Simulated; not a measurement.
# N_C-V_Si in SiC (F-43m), charge −1, part 2 of 2

How does the lattice of SiC (F-43m) respond to N_C-V_Si at charge −1, and which states lie at the filling edge? The model is a cell of 64 host atoms with 1 site emptied and 1 N put on a site of the host.

Plane-wave PAW DFT, r2SCAN; relaxation and single points of a defect supercell at fixed charge in a uniform background.

So far: The structure; Geometry, r2SCAN.

## 3. Levels and charges at this geometry

Level of this step: plane-wave PAW DFT, r2SCAN; single point of a charged defect supercell on the structure relaxed with r2SCAN.

The relaxed structure is kept and the sampling changed to a 2×2×2 shifted mesh. This run also reports how far each state near the gap is spread, and the spin density at the nuclei.

The sampling is now a 2×2×2 shifted mesh.

qm1_M2.point/input.yaml

```yaml
crystal:
  checkpoint: "../qm1_M2.relax_smeared.run"
  host: checkpoint
total_charge: -1
basis:
  ecutwfc: 500
  xc_grid: 2
hamiltonian:
  xc: r2scan
kpoints:
  mp_grid: { grid: [2, 2, 2], shift: [0.5, 0.5, 0.5] }
magnetization:
  spin_polarized: true
  initial_magnetization: 2
  spin_locking: { lock_magnetization: hard }
scf:
  occupations: { method: fermi_dirac, width: 0.01 }
  max_iter: 100
output:
  forces: true
  eigenvalues: true
  charged_corrections:
    epsilon: 7.06
    static_epsilon: 10.43
    defect_position: [0.4375, 0.4375, 0.4375]
  eigenstates: { localisation: true }
  populations: true
  efg: {}
  band_densities: [{ bands: [v1, v1] }, { bands: [c1, c1] }]
  write_density: true
  write_potential: true
  volumetric_format: npy
checkpoint:
  read: "../qm1_M2.relax_smeared.run"
  write: "../qm1_M2.point.run"
  compress: false
  write_wavefunctions: false
  write_every: 100000
```

Run with:

```
dft run input.yaml --threads 4 --pin off --max-ram 9420MiB --backend cpu --events-out ev --progress --plain --runs-dir out
```

Numbers of over 12 decimals in the logs are rounded to 6 here.

Output:

```text
[...]
Warning: the atoms were moved onto the symmetric positions of the space group found under crystal.symmetry.tolerance 1.0e-5 (fractional; [...]
Warning: at least one further symmetry operation maps every atom of the structure, as the run holds it, onto an atom to within 3.24e-5 (fractional), and is not used: no operation is sought that the atoms, as the run holds them, miss by more than 2.00e-5, [...]
[...]
Warning: checkpoint.read: the run can stay near the saved state's solution: 49 site(s) moved relative to the saved geometry (max |Δs| = 6.827e-6 fractional); [...]
crystal.checkpoint: the structure is that of <dir>, a `relax` run, at its step 6: its result, under r2scan at a charge of -1 e; 63 atoms read, 0 with a starting moment; crystal.structure_sha256 for this input is
[...]
Crystal: 63 atoms, lattice volume = 661.368 Å³
Basis set: ecut = 500 eV, 16831 PW (Γ), exchange–correlation on 128×128×128 points (8 copies of the dense FFT grid, shifted against one another)
Bands: 191, of which v1, the nominal top of the filled ones, is band 127 counted from 1 (126 counted from 0)
Symmetry: 2 space group operations
[...]
k-points: 3 of 8 (time reversal used)
[...]
Starting moments: Σ|m| = 2 μB on 63 of 63 sites; this step starts from the density that it was given
[...]
SCF iter  10: F=-28002.216998 eV  HF=-28002.216998 eV  |F-HF|=7.98e-9  |Δ(HF+E_count)|=   1.86e-8  Δρ=7.51e-7 (↑7.51e-7 ↓7.00e-7)  dr2=1.36e-8  dr2_τ=6.36e-11  dr2_m=3.35e-10  M=2.000 μB ∫|m|=2.279 μB  ethr=2.43e-11  ⟨swp⟩=8.0  Hψ=5777  notcnv=0
SCF 1 converged in 10 iterations: F = -28002.216998 eV  dr2 = 1.36e-8
[...]
this state was not tested for a lower state beside it, because the mixer in use, unlike msr1, does not test its closes by its own steps (another_mixer; see scf.mixing.algorithm and scf.lower_state_search)
SCF converged after 10 iterations
Magnetization: 2.0000 μB (128.0000 up, 126.0000 down)
Absolute magnetization: 2.2823 μB (∫|ρ↑−ρ↓|, with the PAW one-centre terms)
[...]
Per-site moments (μB) at R_I (Å): [(-4.185606196303057e-5, 0.776369), (-0.00050368, 0.776769), (-0.00050368, 0.776769), [... 60 left out ...]
Free energy (F): -28002.216998 eV
[...]
Internal energy: -28002.216998 eV  (E = F + TS)
E sigma→0 (E₀):  -28002.216998 eV
Fermi energy:    10.179807 (↑ 10.631401, ↓ 10.179807) eV
[...]
--- Forces (eV/Å), atoms counted from 1 ---
  atom   1  Si    -0.00302231    -0.00298733     0.00302231
  atom   2  Si    -0.00234255     0.00642822    -0.00606191
  [... 5 atoms left out ...]
  atom   8  N      0.13070976     0.13100581    -0.13070976
  [... 3 atoms left out ...]
  atom  12  Si    -0.00537430    -0.02570831     0.00537430
  [... 1 atom left out ...]
  atom  14  C     -0.02540867    -0.00599004    -0.01547069
  atom  15  C      0.01547069    -0.00599004     0.02540867
  [... 3 atoms left out ...]
  atom  19  Si    -0.00582825    -0.00541214     0.02504829
  [... 1 atom left out ...]
  atom  21  C     -0.02515858     0.01534970     0.00653074
  [... 9 atoms left out ...]
  atom  31  C      0.20565916    -0.11150334     0.11090437
  [... 2 atoms left out ...]
  atom  34  Si    -0.02504829    -0.00541214     0.00582825
  [... 11 atoms left out ...]
  atom  46  C     -0.11090437    -0.11150334    -0.20565916
  [... 6 atoms left out ...]
  atom  53  C     -0.11107220     0.20555476     0.11107220
  [... 10 atoms left out ...]
  max |Σ_I F_I| component: 4.84e-3 eV/Å
--- PAW observables at the nuclei: V_zz in 10²¹ V/m², potentials from the cell's mean, atoms counted from 1 ---
  [... 14 lines on atoms farther from the defect left out ...]
  atom   8  N  V_zz =    -5.997061   η = 0.0001   by run symmetry: allowed
            electrostatic potential = -516.991275 V   contact ρ = 1408.931564 e/Å³   contact ρ_s (e/Å³): all electrons -0.050889, valence -0.045037
  [... 6 lines on atoms farther from the defect left out ...]
  atom  12  Si V_zz =    +1.595368   η = 0.4168   by run symmetry: allowed
[...]
atom  14  C  V_zz =    +0.324342   η = 0.1757   by run symmetry: allowed
[...]
atom  15  C  V_zz =    +0.324342   η = 0.1757   by run symmetry: allowed
[...]
atom  19  Si V_zz =    +1.594259   η = 0.4178   by run symmetry: allowed
[...]
atom  21  C  V_zz =    +0.324329   η = 0.1763   by run symmetry: allowed
[...]
atom  31  C  V_zz =    +2.025495   η = 0.0495   by run symmetry: allowed
[...]
atom  34  Si V_zz =    +1.594259   η = 0.4178   by run symmetry: allowed
[...]
atom  46  C  V_zz =    +2.025495   η = 0.0495   by run symmetry: allowed
[...]
atom  53  C  V_zz =    +2.029319   η = 0.0492   by run symmetry: allowed
[...]
--- Charged-cell corrections in eV (Makov–Payne, q = -1.000 e, ε = 7.060 of the electrons, 10.430 with the ions) ---
[...]
E_corr1          = +0.332104  (monopole, q²α_M/2εL)
  F Makov-Payne    = n/a  (the rows are of the electrons' constant alone; dft place-levels tells what screens the charge)
[...]
--- Band table (eV; the first three rows and the last of 6) ---
[...]
[... further k-points left out ...]
--- Löwdin populations: 63 sites ---
  site symbol       q [e]    m [muB]
     0     Si      2.9091    -0.0002
     1     Si      2.9088    -0.0017
  [... 5 atoms left out ...]
     7      N      5.9531     0.0018
  [... 3 atoms left out ...]
    11     Si      2.8042    -0.0009
  [... 1 atom left out ...]
    13      C      5.0273     0.0036
    14      C      5.0273     0.0036
  [... 3 atoms left out ...]
    18     Si      2.8042    -0.0009
  [... 1 atom left out ...]
    20      C      5.0273     0.0036
  [... 9 atoms left out ...]
    30      C      4.9094     0.5876
  [... 2 atoms left out ...]
    33     Si      2.8042    -0.0009
  [... 11 atoms left out ...]
    45      C      4.9094     0.5876
  [... 6 atoms left out ...]
    52      C      4.9091     0.5883
  [... 10 atoms left out ...]
  spilling = 0.010812 (of n_electrons = 254.000000)
--- Band densities, each state counted as filled ---
  window                                       electrons  max residual (eV)  cut levels
  bands: [v1, v1]                    1.000000 + 1.000000             3.3e-4           2
  bands: [c1, c1]                    1.000000 + 1.000000             3.3e-4           2
```

It took 99 s on 4 threads of Arm Neoverse V2, shared host; peak memory 3.5 GiB.

In the SCF lines HF is the Harris–Foulkes energy and dr2 the Hartree energy of the density residual, in eV; the loop may stop once dr2 is under the threshold and the program's other checks hold. Hψ counts applications of the Hamiltonian.

Under r2SCAN at a 2×2×2 shifted mesh the largest force component on this structure is 0.21 eV/Å, so it isn't at rest in these settings.

States next to the filling edge at the first k-point, on the run's own zero (eigenstates.tsv). The participation number counts the atoms that a state is spread over, of 63; bands count from 0.

| spin | band | energy (eV) | occupation | participation | largest share on | share |
| --- | --- | --- | --- | --- | --- | --- |
| down | 120 | 8.230 | 1.00 | 36.5 | C13 | 0.07 |
| down | 121 | 8.231 | 1.00 | 7.3 | N8 | 0.34 |
| down | 122 | 8.438 | 1.00 | 43.2 | C29 | 0.04 |
| down | 123 | 8.675 | 1.00 | 43.1 | C61 | 0.04 |
| down | 124 | 8.675 | 1.00 | 43.1 | C60 | 0.04 |
| down | 125 | 9.352 | 1.00 | 9.0 | C31 | 0.19 |
| down | 126 | 10.974 | 0.00 | 5.6 | C31 | 0.29 |
| down | 127 | 10.975 | 0.00 | 5.6 | C53 | 0.39 |
| down | 128 | 11.814 | 0.00 | 58.9 | Si4 | 0.03 |
| down | 129 | 11.814 | 0.00 | 58.9 | Si2 | 0.02 |
| down | 130 | 11.816 | 0.00 | 59.0 | Si1 | 0.02 |
| up | 122 | 8.270 | 1.00 | 7.9 | N8 | 0.32 |
| up | 123 | 8.397 | 1.00 | 43.2 | C29 | 0.04 |
| up | 124 | 8.608 | 1.00 | 41.6 | C61 | 0.05 |
| up | 125 | 8.608 | 1.00 | 41.6 | C60 | 0.05 |
| up | 126 | 9.501 | 1.00 | 6.8 | C53 | 0.34 |
| up | 127 | 9.502 | 1.00 | 6.8 | C31 | 0.26 |
| up | 128 | 11.779 | 0.00 | 58.6 | Si12 | 0.02 |
| up | 129 | 11.789 | 0.00 | 58.6 | Si4 | 0.03 |
| up | 130 | 11.789 | 0.00 | 58.6 | Si2 | 0.02 |
| up | 131 | 13.085 | 0.00 | 56.0 | Si1 | 0.03 |
| up | 132 | 13.192 | 0.00 | 55.9 | Si25 | 0.03 |

Under r2SCAN at the first k-point of a 2×2×2 shifted mesh, the highest filled state is spin up, spread over 7 of 63 atoms, and the lowest empty one, 1.47 eV above it, is spin down, spread over 6 of 63 atoms.

Valence electrons by atom (Löwdin), nearest atoms first, with the excess over far atoms of the same element, which can also hold differences between inequivalent host sites (the log counts sites from 0):

| atom | distance from the centre (Å) | electrons | excess |
| --- | --- | --- | --- |
| N8 | 1.21 | 5.953 | - |
| Si12 | 2.34 | 2.804 | -0.107 |
| Si19 | 2.34 | 2.804 | -0.107 |
| Si34 | 2.35 | 2.804 | -0.107 |
| C31 | 2.54 | 4.909 | -0.116 |
| C46 | 2.54 | 4.909 | -0.116 |
| C53 | 2.54 | 4.909 | -0.116 |
| C14 | 3.19 | 5.027 | 0.002 |

The largest moments in the atoms' spheres: C53 0.31, C31 0.31, C46 0.31, C55 0.03, C54 0.03, C30 0.02 μB.

Contact couplings A = (2/3) μ0 ge μB gN μN ρs / (2S h), for each element's most abundant magnetic isotope:

| atom | isotope | distance from the centre (Å) | contact spin density (e/Å³) | A (MHz) |
| --- | --- | --- | --- | --- |
| C31 | 13C | 2.54 | 0.838 | 69.8 |
| C46 | 13C | 2.54 | 0.838 | 69.8 |
| C53 | 13C | 2.54 | 0.838 | 69.8 |
| Si59 | 29Si | 3.88 | -0.210 | 13.8 |
| Si57 | 29Si | 3.88 | -0.210 | 13.8 |
| Si58 | 29Si | 3.88 | -0.210 | 13.8 |
| Si50 | 29Si | 3.20 | -0.170 | 11.2 |
| Si51 | 29Si | 3.20 | -0.170 | 11.2 |
| Si28 | 29Si | 3.20 | -0.170 | 11.2 |
| Si44 | 29Si | 3.20 | -0.170 | 11.2 |

Spin density in the ac plane at fractional y = 0.438, through the centre.

Ten even steps from '_' (-0.01 e/Å³) to '@' (0.20 e/Å³), each cell a mean:
```
________________________________________________
________________________________________________
________________________________________________
________________________________________..______
________________________________________________
________________________________________________
________________________________________________
________________________..::==--________________
________________________..==@@@@--______________
________________________..==@@@@==______________
________________________..::====::______________
__________________________........______________
________________________________________________
________________________________________________
________________________________________________
________________________________________________
________________________________________________
________________________________________________
________________________________________________
________________________________________________
________________________________________________
________________________________________________
________________________________________________
________________________________________________
```
Columns run along a (8.7 Å), rows up along c (8.7 Å).

Electrostatic potential energy in the ac plane at fractional y = 0.438, through the centre. With pseudopotentials it is smooth inside the atoms' cores, unlike the true potential.

Values in eV, 13 rows by 16 columns, each cell a mean:
```
-15   1  10  12  12   8   2 -10 -15   1  10  12  12   8   2  -9
  8  10  10   8   7  -4 -11   5   8   9  10   8   7  -4 -11   5
 12  11   6 -10 -16  -1   6  11  12  11   6 -11 -15   0   6  11
 12  10   4 -14 -22  -2  10  13  13  11   4 -14 -21  -1  10  12
  9  -2 -10   3   4   8  12  14  14   6  -4   3   5   8  10  10
 -9  -1   1  10  12  13  14  15  15  12   9  11  12  11   7  -5
-25  -2  10  12  12  14  15  15  15  15  14  13  12  11   4 -18
 -1   6  10  10  10   9  12  15  15  14  13  12  10   1  -6   0
 11  11   8  -2  -5  -1   7  13  14  13   9   0  -3  -2  -4   9
 12  11   4 -21 -27  -5   9  12  12  11   4 -19 -25  -2   9  12
 11   5  -1  -5 -10   3  10  11  11   4  -2  -4  -7   4  10  12
  3  -4  -8   7  10  10   9   5   3  -4  -7   8  10  11   9   5
-22  -2   8  12  12  11   5 -16 -22  -2   8  12  12  11   5 -16
```
Columns run along a (8.7 Å; values clipped at the 3rd and 97th percentile), rows up along c (8.7 Å).

Valence density in the ac plane at fractional y = 0.438, through the centre. It is the smooth field of the valence electrons, not physical close to the nuclei.

Values in e/Å³, 13 rows by 16 columns, each cell a mean:
```
0.3 0.2 0.1 0.1 0.2 0.5 0.8 0.7 0.3 0.2 0.1 0.1 0.2 0.5 0.8 0.7
0.2 0.1 0.1 0.2 0.5 1.0 1.2 0.6 0.2 0.1 0.1 0.2 0.5 1.0 1.2 0.7
0.1 0.1 0.2 0.3 0.5 0.8 0.6 0.3 0.1 0.1 0.2 0.3 0.5 0.8 0.6 0.3
0.1 0.3 0.6 0.6 0.3 0.3 0.2 0.1 0.1 0.3 0.7 0.7 0.3 0.3 0.2 0.1
0.4 0.9 1.2 0.7 0.3 0.1 0.1 0.1 0.2 0.6 1.0 0.8 0.3 0.1 0.1 0.1
0.5 0.9 0.8 0.4 0.1 0.1 0.0 0.0 0.1 0.3 0.4 0.3 0.1 0.1 0.2 0.3
0.3 0.4 0.2 0.1 0.1 0.1 0.1 0.0 0.0 0.1 0.1 0.1 0.1 0.3 0.5 0.5
0.3 0.2 0.1 0.1 0.3 0.6 0.5 0.2 0.0 0.0 0.1 0.1 0.3 0.8 1.1 0.8
0.2 0.1 0.1 0.2 0.6 1.1 0.8 0.2 0.1 0.1 0.1 0.2 0.6 1.0 0.9 0.4
0.1 0.2 0.4 0.4 0.4 0.5 0.3 0.1 0.1 0.2 0.4 0.4 0.4 0.5 0.3 0.1
0.2 0.6 1.0 0.7 0.3 0.2 0.1 0.1 0.3 0.7 1.0 0.7 0.3 0.2 0.1 0.1
0.5 1.1 1.1 0.5 0.2 0.1 0.1 0.2 0.5 1.1 1.1 0.5 0.2 0.1 0.1 0.2
0.4 0.6 0.4 0.2 0.1 0.1 0.3 0.3 0.4 0.6 0.4 0.2 0.1 0.1 0.3 0.3
```
Columns run along a (8.7 Å), rows up along c (8.7 Å).

From the caveats of place-levels on the r2SCAN run of this state at a 2×2×2 shifted mesh, each cut to its opening words:

- charge −1 (2 μB): it parts from the run at its places by a charge that spreads by about 1.9 Å along one vector (1.5 Å or more is wide), by its potential at epsilon 7.06, taken [...]
- charge −1 (2 μB): flagged: stability check not made

## 4. Summary of results

- charge: −1
- total moment: 2.00 μB, locked in the input
- energy gained in the first finished relaxation of this state as set up: 3.58 eV, from the randomly displaced start
- largest displacement from the ideal sites: 0.26 Å
- atoms nearest to the centre: N 1.21, Si 2.34, Si 2.34, Si 2.35, C 2.54, C 2.54, C 2.54 Å
- correction by place-levels, image charge and alignment (r2SCAN): 0.54 eV
- highest filled state at the first k-point: spin up, spread over 7 of 63 atoms
- lowest empty state at the first k-point: 1.47 eV above it, spin down, spread over 6 of 63 atoms

In words: At charge −1 the cell relaxes by 3.58 eV from its start (a figure that depends in part on that start) in its first finished relaxation; after the last one (r2SCAN) atoms stand up to 0.26 Å from the ideal sites; at the first k-point the highest filled state is spread over 7 of 63 atoms and the lowest empty one lies 1.47 eV above it. place-levels (r2SCAN) holds charge −1 at 2 μB, and puts (0/−1) at 1.18 eV above the valence top, with a gap of 1.71 eV. The energy fell by 3.584 eV from the randomly displaced start; against the sites as typed, N8 ends farthest off, by 0.26 Å, once the mean shift is taken out. Against a neutral run at the same places, place-levels reads the difference in charge as wide (1.95 Å where it is widest against the cell, wide from 1.51 Å); the carrier so read can be that of either run. What this leaves open: the images are only 8.7 Å apart; r2SCAN makes the gap too small and tends to spread out bound carriers; force components of up to 0.21 eV/Å remain in a run at the final settings.

[Logs are printed without paths, hosts, clocks, repeated set-up lines and the standing remarks that a program may print on its own settings, such as how far it seeks lower states.]

[Hosts, paths, dates, database ids (printed as entryN), source tags and the programs' standing remarks are cut or masked in the printed files.]

[A defect's name tells the site on which it was built; relaxed atoms can leave that site.]

[For some hosts the program warned that the k-mesh of the response run may be too coarse for force constants and the static dielectric constant; such warnings are not shown here.]
